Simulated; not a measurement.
# Phonon-limited resistivity of YbAl3 (Pm-3m)

The plan: relax YbAl3 (Pm-3m), check its phonons, and, if the lattice is stable, compute its Eliashberg function and ρ(T).

Main program and level: unnamed code; DFT PBEsol, scalar-relativistic, plane waves, PAW; PAW set soft_1.

**Measured values to reproduce.**

For YbAl3 (literature value), “Pseudogap Formation and Heavy Carrier Dynamics in Intermediate Valence YbAl3” (2002, arxiv:cond-mat/0208006) quotes earlier work: Sommerfeld coefficient γ (electronic specific heat coefficient, quoted from earlier work) 40 mJ/(mol K²).

**1. Set-up**

Symmetry: Pm-3m, No. 221, cubic system. Conventional cell: a = 4.292 Å, b = 4.292 Å, c = 4.292 Å, α = 90.00°, β = 90.00°, γ = 90.00°. Yb has 12 Al at 3.03 Å nearest. Al has 4 Yb at 3.03 Å and 8 Al at 3.03 Å nearest. Farther neighbours are not listed.

**2. Relaxation**

The structure is brought to rest under this functional.

input.yaml

```yaml
crystal:
  lattice:
    - [4.2921, 0.0, 0.0]
    - [0.0, 4.2921, 0.0]
    - [0.0, 0.0, 4.2921]
  atoms:
    - { symbol: Yb, position: [0.0, 0.0, 0.0] }
    - { symbol: Al, position: [0.0, 0.5, 0.5] }
    - { symbol: Al, position: [0.5, 0.5, 0.0] }
    - { symbol: Al, position: [0.5, 0.0, 0.5] }
kpoints:
  mp_grid: { grid: [8, 8, 8] }
hamiltonian:
  xc: pbesol
  pseudopotentials: { kind: paw, paw: { folder: soft_1 }, xc_functional: pbe }
scf:
  occupations: { method: gaussian, width: 0.1 }
output:
  forces: true
  stress: true
  eigenvalues: true
relax:
  adjacent_minimum: "off"
  f_tol: 0.005
  max_steps: 80
  cell: { stress_tol: 0.05 }
```

Command:

```bash
> dft run input.yaml --threads 16 --pin off --max-ram 92160MiB --backend cuda --events-out ev --progress --plain --runs-dir out --max-vram 78GiB
```

Numbers of over 12 decimals in the logs are rounded to 6 here.

The log of the run:

```text
Engine: dft, aarch64-unknown-linux-gnu
Pseudopotentials: kind: paw
Pseudopotential: Yb, paw, valence charge 24, recommended cutoff 420 eV (normal), soft_1/Yb.paw
Pseudopotential: Al, paw, valence charge 3, recommended cutoff 420 eV (normal), soft_1/Al.paw
Functional definition: PBEsol
  exchange = pbesol_x
  correlation = pbesol_c
[...]
Crystal: 4 atoms, lattice volume = 79.070 Å³
Basis set: ecut = 420 eV, 1551 PW (Γ), exchange–correlation on 60×60×60 points (8 copies of the dense FFT grid, shifted against one another)
Bands: 21, of which v1, the nominal top of the filled ones, is band 17 counted from 1 (16 counted from 0)
Symmetry: 48 space group operations
Space group: Pm-3m (ITA 221), of the structure as read, at distance tolerance 4.3e-5 Å
k-points: 35 of 512
Non-local potential: Yb, projectors of the file, l = 0: 3, l = 1: 2, l = 2: 2, l = 3: 3
Non-local potential: Al, projectors of the file, l = 0: 2, l = 1: 2, l = 2: 1
PAW form: soft (Blöchl's): semilocal exchange-correlation on the pseudo side does not see the compensation charge
PAW frozen core: Yb, regenerated for the run's functional, and the local potential with it (the file was generated under x = pbe(κ = 0.804, μ = 0.219515), c = pbe(β = 0.066725))
PAW frozen core: Al, regenerated for the run's functional, and the local potential with it (the file was generated under x = pbe(κ = 0.804, μ = 0.219515), c = pbe(β = 0.066725))
PAW one-centre angular grid: Yb, 590 points (default); XC on 64 Gauss nodes
PAW one-centre angular grid: Al, 110 points (default); XC on 64 Gauss nodes
Initial density: superposition of atomic densities (chi_scale 0.1, normalization cell)
Initial wavefunctions: pseudopotential atomic-orbital guess
[...]
Functional: x = pbesol(κ = 0.804, μ = 0.123457), c = pbesol(β = 0.046)
SCF iter   1: F=—  HF=-15252.225067 eV  |F-HF|=—  |Δ(HF+E_count)|=         —  Δρ=8.73e-2  dr2=4.47e0  ethr=3.10e-3  ⟨swp⟩=6.6  Hψ=4148  notcnv=0
preconditioner: auto → Kerker (q_TF=auto, 2.359 Å⁻¹)  [metal: Δε(μ)=0.014 eV  Ē_g=3.940 eV  σ=0.100 eV  W_gap=0.08  n_scr=18 (ndim 8)  ℏωp=20.9 eV  f_vac=0.000  D(μ)=6.86/eV (n_scr^D=80)]
SCF iter   2: F=—  HF=-15251.966284 eV  |F-HF|=—  |Δ(HF+E_count)|=   2.59e-1  Δρ=3.83e-2  dr2=9.06e-1  ethr=3.10e-3  ⟨swp⟩=2.0  Hψ=1115  notcnv=0
[...]
SCF iter  10: F=-15251.832530 eV  HF=-15251.832530 eV  |F-HF|=7.73e-10  |Δ(HF+E_count)|=   1.24e-8  Δρ=1.63e-6  dr2=1.21e-9  ethr=3.03e-10  ⟨swp⟩=6.9  Hψ=4748  notcnv=0
SCF 1 converged in 10 iterations: F = -15251.832530 eV  dr2 = 1.21e-9
  greatest PAW one-centre occupation: 0.998 electrons in one spin orbital (limit 2), on the Yb atom at site 0 (counted from 0), in its partial waves of l = 0
relax step   1: F+E_penalty+E_count = -15251.83252975 eV  Δ(F+E_penalty+E_count) = +0.000e0 eV  max|allowed force component| = 2.805e-24 eV/Å  Δτ_max = 0.0000 Å  P = -5.131 GPa  Ω = 79.070 Å³  (10 SCF iters, dr2 threshold 1.00e-7 eV, accepted)
[...]
Crystal: 4 atoms, lattice volume = 70.066 Å³
Basis set: ecut = 420 eV, 1357 PW (Γ), exchange–correlation on 60×60×60 points (8 copies of the dense FFT grid, shifted against one another)
[...]
SCF iter   1: F=—  HF=-15252.037456 eV  |F-HF|=—  |Δ(HF+E_count)|=         —  Δρ=6.64e-2  dr2=2.37e0  ethr=3.10e-3  ⟨swp⟩=8.9  Hψ=4644  notcnv=0
preconditioner: auto → Kerker (q_TF=auto, 2.407 Å⁻¹)  [metal: Δε(μ)=0.012 eV  Ē_g=8.497 eV  σ=0.100 eV  W_gap=0.07  n_scr=18 (ndim 8)  ℏωp=24.7 eV  f_vac=0.000  D(μ)=4.94/eV (n_scr^D=56)]
SCF iter   2: F=—  HF=-15251.942917 eV  |F-HF|=—  |Δ(HF+E_count)|=   9.45e-2  Δρ=2.91e-2  dr2=4.78e-1  ethr=3.10e-3  ⟨swp⟩=1.7  Hψ=1088  notcnv=0
[...]
SCF iter  10: F=-15251.909581 eV  HF=-15251.909581 eV  |F-HF|=6.93e-9  |Δ(HF+E_count)|=   1.07e-7  Δρ=1.32e-6  dr2=7.10e-10  ethr=1.40e-10  ⟨swp⟩=6.7  Hψ=4345  notcnv=0
SCF 2 converged in 10 iterations: F = -15251.909581 eV  dr2 = 7.10e-10
relax step   2: F+E_penalty+E_count = -15251.90958051 eV  Δ(F+E_penalty+E_count) = -7.705e-2 eV  max|allowed force component| = 3.705e-25 eV/Å  Δτ_max = 0.0000 Å  P = +3.387 GPa  Ω = 70.066 Å³  energy of the carried Pulay correction = +2.034e-3 eV  (10 SCF iters, dr2 threshold 4.00e-7 eV, accepted)
[...]
Crystal: 4 atoms, lattice volume = 73.389 Å³
[...]
iter 1 solved again at ethr=6.33e-4 eV; its pass at ethr=3.10e-3 eV (dr2=2.09e-1 eV) is discarded
[...]
SCF iter   7: F=-15251.937990 eV  HF=-15251.937990 eV  |F-HF|=1.04e-7  |Δ(HF+E_count)|=   5.69e-7  Δρ=1.33e-5  dr2=1.04e-7  ethr=1.21e-9  ⟨swp⟩=6.5  Hψ=5458  notcnv=0
SCF 3 converged in 7 iterations: F = -15251.937990 eV  dr2 = 1.04e-7
relax step   3: F+E_penalty+E_count = -15251.93799030 eV  Δ(F+E_penalty+E_count) = -2.841e-2 eV  max|allowed force component| = 2.326e-25 eV/Å  Δτ_max = 0.0000 Å  P = -0.420 GPa  Ω = 73.389 Å³  energy of the carried Pulay correction = +1.255e-3 eV  (7 SCF iters, dr2 threshold 4.00e-7 eV, accepted)
[...]
relax step   4: F+E_penalty+E_count = -15251.93861716 eV  Δ(F+E_penalty+E_count) = -6.269e-4 eV  max|allowed force component| = 1.358e-24 eV/Å  Δτ_max = 0.0000 Å  P = -0.015 GPa  Ω = 72.995 Å³  energy of the carried Pulay correction = +1.345e-3 eV  (6 SCF iters, dr2 threshold 4.00e-7 eV, accepted)
[...]
iter 1 solved again at ethr=1.94e-8 eV; its pass at ethr=3.10e-3 eV (dr2=6.39e-6 eV) is discarded
SCF iter   1: F=—  HF=-15251.937444 eV  |F-HF|=—  |Δ(HF+E_count)|=         —  Δρ=4.62e-5  dr2=2.79e-7  ethr=1.94e-8  ⟨swp⟩=5.2  Hψ=7564  notcnv=0
[...]
SCF iter   2: F=—  HF=-15251.937471 eV  |F-HF|=—  |Δ(HF+E_count)|=   2.70e-5  Δρ=4.30e-5  dr2=7.17e-7  ethr=8.45e-10  ⟨swp⟩=2.9  Hψ=1511  notcnv=0
SCF iter   3: F=—  HF=-15251.937471 eV  |F-HF|=—  |Δ(HF+E_count)|=   3.05e-7  Δρ=1.48e-5  dr2=1.39e-7  ethr=8.45e-10  ⟨swp⟩=2.1  Hψ=1323  notcnv=0
SCF iter   4: F=—  HF=-15251.937471 eV  |F-HF|=—  |Δ(HF+E_count)|=   3.88e-8  Δρ=3.17e-6  dr2=5.49e-9  ethr=4.21e-10  ⟨swp⟩=2.0  Hψ=1302  notcnv=0
SCF iter   5: F=—  HF=-15251.937471 eV  |F-HF|=—  |Δ(HF+E_count)|=   3.40e-9  Δρ=6.97e-7  dr2=1.27e-10  ethr=1.66e-11  ⟨swp⟩=2.4  Hψ=1314  notcnv=0
SCF iter   6: F=-15251.937471 eV  HF=-15251.937471 eV  |F-HF|=3.64e-12  |Δ(HF+E_count)|=  1.24e-10  Δρ=1.27e-7  dr2=7.98e-12  ethr=1.00e-12  ⟨swp⟩=7.5  Hψ=4516  notcnv=0
SCF 5 converged in 6 iterations: F = -15251.937471 eV  dr2 = 7.98e-12
relax step   5: F+E_penalty+E_count = -15251.93747061 eV  Δ(F+E_penalty+E_count) = +1.147e-3 eV  max|allowed force component| = 9.067e-28 eV/Å  Δτ_max = 0.0000 Å  P = -0.026 GPa  Ω = 72.995 Å³  stress off target by 2.56e-2 GPa  SCF on the basis re-selected at this cell (its energy is not comparable with the rows above)  (6 SCF iters)
basis re-selected at this cell: Δ(F+E_penalty+E_count) = +1.147e-3 eV, ΔP = -0.011 GPa vs the last step (what re-selecting the basis moved, of the pressure what is left beyond the Pulay correction that the steps carried, after the strain that the cell walked since its last selection, with what the two solves' SCF thresholds leave and, on support functions, any second-order correction that the steps lacked; it is no m [...]
SCF converged after 6 iterations
Free energy (F): -15251.937471 eV
Harris-Foulkes:  -15251.937471 eV  (|F-HF|=3.64e-12)
Internal energy: -15251.927501 eV  (E = F + TS)
E sigma→0 (E₀):  -15251.932486 eV
Entropy (-TS):   -0.009970 eV (-2.492 meV/atom)
Fermi energy:    10.149176 eV
--- Per-component energies (eV) ---
  E_band       = 47.300327
  E_kinetic    = 424.798679
  E_local      = -7495.847747  (includes V_loc(G=0)·N_el)
  E_nonlocal   = 964.316781
  E_hartree    = 3325.378443
  E_xc         = -277.315292
  E_vxc        = -281.779981  (∫ρ·V_xc dr)
  E_paw        = -8759.277372  (= ΣΔE_a)
  E_vpaw       = -214.944485  (= ΣTr[D̂ρ^β])
  E_aug_tail   = 0.000007  (compensation charges beyond the density's cutoff)
  E_ewald      = -3435.165636
  E_core_change = 1.184635  (= ΣΔE_core)
  E_smearing   = -0.009970  (= −TS)
  E_closure    = 0.000000  (closes the sum)
  Σ components = -15251.937471   (vs F -15251.937471, Δ=0.00e0)
--- Forces (eV/Å), atoms counted from 1 ---
  atom   1  Yb     0.00000000     0.00000000    -0.00000000
  atom   2  Al    -0.00000000    -0.00000000     0.00000000
  atom   3  Al    -0.00000000    -0.00000000    -0.00000000
  atom   4  Al     0.00000000     0.00000000     0.00000000
  max |Σ_I F_I| component: 1.22e-27 eV/Å
--- Stress (GPa, compression-positive) ---
       -0.025650       0.000000      -0.000000
        0.000000      -0.025650      -0.000000
       -0.000000      -0.000000      -0.025650
  P = ⅓ Tr σ = -0.0256 GPa (-0.256 kbar)
--- Band table (eV; the first three rows and the last of 35) ---
  k-point 0: bands = [... 13 lower, 9.7314, 9.9812, 9.9812, 9.9812, 11.8097, 12.9177, 12.9177, 12.9177]
  k-point 1: bands = [... 13 lower, 9.7281, 9.9509, 9.9509, 10.0460, 12.4938, 12.6306, 12.6306, 13.0008]
  k-point 2: bands = [... 13 lower, 9.7206, 9.8686, 9.8686, 10.4903, 12.2386, 12.2386, 12.8791, 13.2234]
  k-point 34: bands = [... 13 lower, 9.7272, 9.7648, 9.7648, 9.7648, 9.8004, 11.4605, 15.5298, 15.5298]
--- Relaxed structure (4 steps of the walk, 4 accepted, 1 SCFs on fresh bases) ---
  F+E_penalty+E_count = -15251.93747061 eV   max|allowed force component| = 9.067e-28 eV/Å   (the final SCF, on the basis selected at the relaxed cell)
  cell:  # Å, volume = 72.9953 Å³
    - [4.179250, 0, 0]
    - [0, 4.179250, 0]
    - [0, 0, 4.179250]
  atoms:
    - { symbol: Yb, position: [0, 0, 0] }
    - { symbol: Al, position: [0, 0.5, 0.5] }
    - { symbol: Al, position: [0.5, 0.5, 0] }
    - { symbol: Al, position: [0.5, 0, 0.5] }
```

The job ended after 2.9 s (1 × NVIDIA GB200 with 16 threads of Arm Neoverse V2, shared host; peak memory 1.1 GiB; 7 s of CPU time).

Relaxation path:

| step | energy less that of the first step (eV) | largest force component (eV/Å) | pressure (GPa) | volume (Å³) |
| --- | --- | --- | --- | --- |
| 1 | 0.0000 | 0.0000 | -5.13 | 79.07 |
| 2 | -0.0771 | 0.0000 | 3.39 | 70.07 |
| 3 | -0.1055 | 0.0000 | -0.42 | 73.39 |
| 4 | -0.1061 | 0.0000 | -0.02 | 73.00 |
| 5* | -0.1049 | 0.0000 | -0.03 | 73.00 |

Relaxation steps marked * repeat the geometry before them on a plane-wave basis chosen anew for their cell, so energy and pressure can jump there.

Forces are held to the 48 operations that the run works with; a distortion that breaks them can't arise in this run.

| conventional cell, symmetrised | before | after | change |
| --- | --- | --- | --- |
| a (Å) | 4.292 | 4.179 | -2.6 % |
| b (Å) | 4.292 | 4.179 | -2.6 % |
| c (Å) | 4.292 | 4.179 | -2.6 % |
| volume (Å³/atom) | 19.77 | 18.25 | -7.7 % |

Numbers from this step:

- pressure: -0.02565 GPa
- volume per atom: 18.25 Å³/atom
- metallic on mesh: yes
- gap on the k-mesh: 0 eV

The largest force is now zero by symmetry and the largest stress component 0.026 GPa, small enough for phonons.

**3. Electron–phonon run: q 2×2×2, k 6×6×6, scattering 8×8×8**

Phonons, couplings and the Boltzmann equation in one run.

input.yaml

```yaml
crystal:
  lattice:
    - [4.179250186, 0.0, 0.0]
    - [0.0, 4.179250186, 0.0]
    - [0.0, 0.0, 4.179250186]
  atoms:
    - { symbol: Yb, position: [0.0, 0.0, 0.0] }
    - { symbol: Al, position: [0.0, 0.5, 0.5] }
    - { symbol: Al, position: [0.5, 0.5, 0.0] }
    - { symbol: Al, position: [0.5, 0.0, 0.5] }
kpoints:
  mp_grid: { grid: [6, 6, 6] }
hamiltonian:
  xc: pbesol
  pseudopotentials: { kind: paw, paw: { folder: soft_1 }, xc_functional: pbe }
scf:
  occupations: { method: methfessel_paxton, width: 0.2 }
output:
  eigenvalues: true
phonons:
  method: dfpt
  qmesh: [2, 2, 2]
  temperatures: { t_max: 1000, t_step: 50 }
  qpath:
    path:
      - [[0.0, 0.0, 0.0], [0.0, 0.5, 0.0], [0.5, 0.5, 0.0], [0.0, 0.0, 0.0], [0.5, 0.5, 0.5], [0.0, 0.5, 0.0]]
      - [[0.5, 0.5, 0.5], [0.5, 0.5, 0.0]]
    npoints: 6
  electrical_resistivity:
    mesh: [8, 8, 8]
    temperatures: [20.0, 50.0, 80.0, 100.0, 150.0, 200.0, 273.0, 300.0, 400.0, 500.0, 600.0, 800.0]
  superconductivity: { mesh: [8, 8, 8] }
```

The log of the run:

```text
[...]
Crystal: 4 atoms, lattice volume = 72.995 Å³
Basis set: ecut = 420 eV, 1365 PW (Γ), exchange–correlation on 60×60×60 points (8 copies of the dense FFT grid, shifted against one another)
Bands: 21, of which v1, the nominal top of the filled ones, is band 17 counted from 1 (16 counted from 0)
Symmetry: 48 space group operations
k-points: 20 of 216
[...]
SCF iter   1: F=—  HF=-15252.528076 eV  |F-HF|=—  |Δ(HF+E_count)|=         —  Δρ=1.33e-1  dr2=9.56e0  ethr=3.10e-3  ⟨swp⟩=5.8  Hψ=2290  notcnv=0
[...]
SCF iter   2: F=—  HF=-15252.069685 eV  |F-HF|=—  |Δ(HF+E_count)|=   4.58e-1  S|Δr|=    0.00e0  Δρ=5.06e-2  dr2=1.42e0  ethr=3.10e-3  ⟨swp⟩=3.5  Hψ=905  notcnv=0
[...]
SCF iter  12: F=-15251.912978 eV  HF=-15251.912978 eV  |F-HF|=3.64e-12  |Δ(HF+E_count)|=  7.28e-12  S|Δr|=    0.00e0  Δρ=4.98e-8  dr2=2.72e-12  ethr=1.00e-12  ⟨swp⟩=9.6  Hψ=3693  notcnv=0
SCF 1 converged in 12 iterations: F = -15251.912978 eV  dr2 = 2.72e-12
[...]
phonons: the bands overlap, so this run is a metal and interpolates without the dipole-dipole term. If the crystal is really an insulator or semiconductor, its LO-TO splitting is missing
[...]
NSCF: frozen V_eff on 20 k-points, pencils in batches of 32, up to order 84
[...]
NSCF: frozen V_eff on 20 k-points
[...]
DFPT response loops at q = (0, 0, 0) (fractional): preconditioner auto → Kerker (q_TF=auto, 2.390 Å⁻¹) (partly filled bands, converged f_vac=0.000); β = 1.00, the filter's whole step (`scf.mixing.beta` (0.50) is not read by the response loops under this deck's `scf.mixing.preconditioner`; to damp them name `kerker` or `kerker_dos`, under which they read `scf.mixing.beta`, and type it under 1.00, their step now; both keys bind the ground state too); Anderson in place of MSR1; while a model of the screening serves, it and β = 1 on shorter waves in the place of filter and β
[...]
SCF iter   1: F=—  HF=-15252.528076 eV  |F-HF|=—  |Δ(HF+E_count)|=         —  Δρ=1.33e-1  dr2=9.56e0  ethr=3.10e-3  ⟨swp⟩=5.8  Hψ=2290  notcnv=0
SCF iter   2: F=—  HF=-15252.069685 eV  |F-HF|=—  |Δ(HF+E_count)|=   4.58e-1  S|Δr|=    0.00e0  Δρ=5.06e-2  dr2=1.42e0  ethr=3.10e-3  ⟨swp⟩=3.5  Hψ=905  notcnv=0
[...]
SCF 2 converged in 12 iterations: F = -15251.912978 eV  dr2 = 2.75e-12
[...]
SCF converged after 12 iterations
[...]
Hall coefficient in a weak field at 50 K (a third of the trace): -2.097e-10 m³/C (how far it moves between the two finest meshes is not known); by each state's relaxation time: -1.967e-10 m³/C; by a constant relaxation time: -2.245e-10 m³/C
  mean free path at 80 K (of a tensor a third of its trace): 149 nm by what each carries, 117 by the Fermi surface alone
[...]
the resistivity times a path that all electrons share, by the Fermi surface of the deck's mesh alone (a third of the trace): 1.509e-15 Ω·m²
  not converged in the mesh (λ; λ_tr; the resistivity at 20 K by 38.49 %; the resistivity at 50 K by 3.47 %; the resistivity at 80 K by 29.05 %; the resistivity at 100 K by 39.33 %; the resistivity at 150 K by 53.31 %; the resistivity at 200 K by 52.11 %; the resistivity at 273 K by 59.68 %; the resistivity at 300 K by 56.74 %; the resistivity at 400 K by 54.33 %; the resistivity at 500 K by 51.99 %; the resistivity  [...]
  vibrations of 8 cells: unjudged by the run; compare a larger repeat
  the changes of the potential over all sites missed a rigid shift's by 0.00 % (the site terms' by 0.00 %)
  at the force constants' own smearing the fine mesh and the k-points of their solves give squared frequencies that differ by 2.8 % of the larger at the most, at (-0.5, -0.5, -0.5)
--- Superconductivity: potentials and phonons of a 2×2×2 supercell ---
           mesh         λ    ħω_log (meV)  μ* declared at (meV)
          8×8×8    0.1300          20.295               24.116
          4×4×4    0.0591          19.763               23.508
  λ by the species' shares of the modes' patterns: Yb 0.0440, Al 0.0860
  with the Fermi level up to 35.6 meV (the hardest mode) off, states and modes as they are: density of states 0.8520 to 4.4109 /eV of one spin and cell, λ 0.1246 to 0.9609
  transition temperature on the deck's mesh (K), isotropic and anisotropic, restricted to the Fermi surface (FSR) and over the full bandwidth (FBW), and the last with the density of states resolved in a narrower window:
        μ*   McMillan   Allen–Dynes      iso. FSR      iso. FBW    aniso. FSR    aniso. FBW  narrow window
      0.08      0.000         0.000    none_found    none_found    none_found    none_found     none_found
      0.10      0.000         0.000    none_found    none_found    none_found    none_found     none_found
      0.12      0.000         0.000    none_found    none_found    none_found    none_found     none_found
      0.13          -             -    none_found    none_found    none_found    none_found     none_found
      0.14          -             -    none_found    none_found    none_found    none_found     none_found
      0.16          -             -    none_found    none_found    none_found    none_found     none_found
      0.20          -             -    none_found    none_found    none_found    none_found     none_found
  none_found: no transition down to 0.1 K
  isotope coefficients −∂ln Tc/∂ln M under μ* = 0.13, the force constants as they are, of the isotropic transitions restricted to the Fermi surface and over the full bandwidth: Yb - and -, Al - and -
  not converged in the mesh (λ): between neighbouring meshes, the two finest first, λ moves by 54.56 % and the anisotropic transition temperature over the full bandwidth at μ* = 0.13 by nothing (neither mesh has one); converged means that the two finest part by at most 2.00 % and 5.00 %
  vibrations of 8 cells: unjudged by the run; compare a larger repeat
[...]
```

Elapsed: 31 s, on 1 × NVIDIA GB200 with 16 threads; peak memory 2.6 GiB.

In the SCF lines HF is the Harris–Foulkes energy and dr2 the Hartree energy of the density residual, in eV; the loop may stop once dr2 is under the threshold and the program's other checks hold. Hψ counts applications of the Hamiltonian.

This step gave:

- zero-point energy: 0.1481 eV/cell
- share of imaginary modes in the plain interpolation between solved wavevectors: 0
- highest frequency, solved or plainly interpolated: 288.4 cm⁻¹
- Debye temperature (second moment): 390 K
- resistivity at 300 K: 9.918 μΩ cm
- coupling constant λ: 0.13
- density of states at the Fermi level: 0.9234 states/eV a spin and cell
- log mean phonon energy ħω_log: 20.3 meV
- transport coupling constant λ_tr: 0.1645, 0.1645, 0.1645 (xx, yy, zz)
- Drude plasma energy: 4.431, 4.431, 4.431 eV (xx, yy, zz)
- resistivity times mean free path: 15.09, 15.09, 15.09 × 10⁻¹⁶ Ω m² (xx, yy, zz)
- second-moment phonon energy ħω₂: 24.12 meV

The Eliashberg function α²F has structure finer than the step of the table below, so its rows give means over 1 meV, whole bins alone (the curve runs from 0.139 to 35.5 meV). Peaks (meV: height): α²F 11.8: 0.0814, 15.2: 0.0656, 21.6: 0.057, 28.0: 0.104, 29.4: 0.103, 30.2: 0.179, 32.7: 0.21; α²F tr 11.8: 0.130, 15.2: 0.101, 21.6: 0.0694, 28.0: 0.141, 29.4: 0.126, 30.2: 0.207, 32.7: 0.220.

The Eliashberg function α²F by phonon energy; means over each step:

| phonon energy (meV) | α²F | α²F tr |
| --- | --- | --- |
| 2 | 6.7e-6 | 0 |
| 3 | 1.1e-4 | 4.4e-5 |
| 4 | 3.3e-4 | 1.8e-4 |
| 5 | 0.00139 | 7.2e-4 |
| 6 | 0.00241 | 0.00136 |
| 7 | 0.00376 | 0.00251 |
| 8 | 0.00574 | 0.00468 |
| 9 | 0.00919 | 0.00919 |
| 10 | 0.0143 | 0.0164 |
| 11 | 0.0406 | 0.0583 |
| 12 | 0.0709 | 0.113 |
| 13 | 0.0455 | 0.0746 |
| 14 | 0.0303 | 0.0481 |
| 15 | 0.0520 | 0.0790 |
| 16 | 0.0103 | 0.0165 |
| 17 | 0.00850 | 0.0121 |
| 18 | 0.0133 | 0.0178 |
| 19 | 0.0179 | 0.0236 |
| 20 | 0.0228 | 0.0288 |
| 21 | 0.0345 | 0.0414 |
| 22 | 0.0434 | 0.0510 |
| 23 | 0.0135 | 0.0113 |
| 24 | 0.0253 | 0.0235 |
| 25 | 0.0369 | 0.0388 |
| 26 | 0.0517 | 0.0588 |
| 27 | 0.0742 | 0.0911 |
| 28 | 0.0843 | 0.113 |
| 29 | 0.0584 | 0.0756 |
| 30 | 0.137 | 0.160 |
| 31 | 0.0958 | 0.113 |
| 32 | 0.120 | 0.140 |
| 33 | 0.181 | 0.186 |
| 34 | 0.0951 | 0.104 |

By its own test the run is not converged in the mesh. λ = 0.13 and 9.92 μΩ cm at 300 K. The run's own test puts 57 % between its two finest meshes on the component of the resistivity at 300 K that moves most, so it is not converged. By the run's own test λ moves by 55 % between its two finest scattering meshes.

(Part 1 of 2 ends here.)

[Logs are printed without paths, hosts, clocks, repeated set-up lines and the standing remarks that a program may print on its own settings, such as how far it seeks lower states.]

[Hosts, paths, dates, database ids (printed as entryN), source tags and the programs' standing remarks are cut or masked in the printed files.]
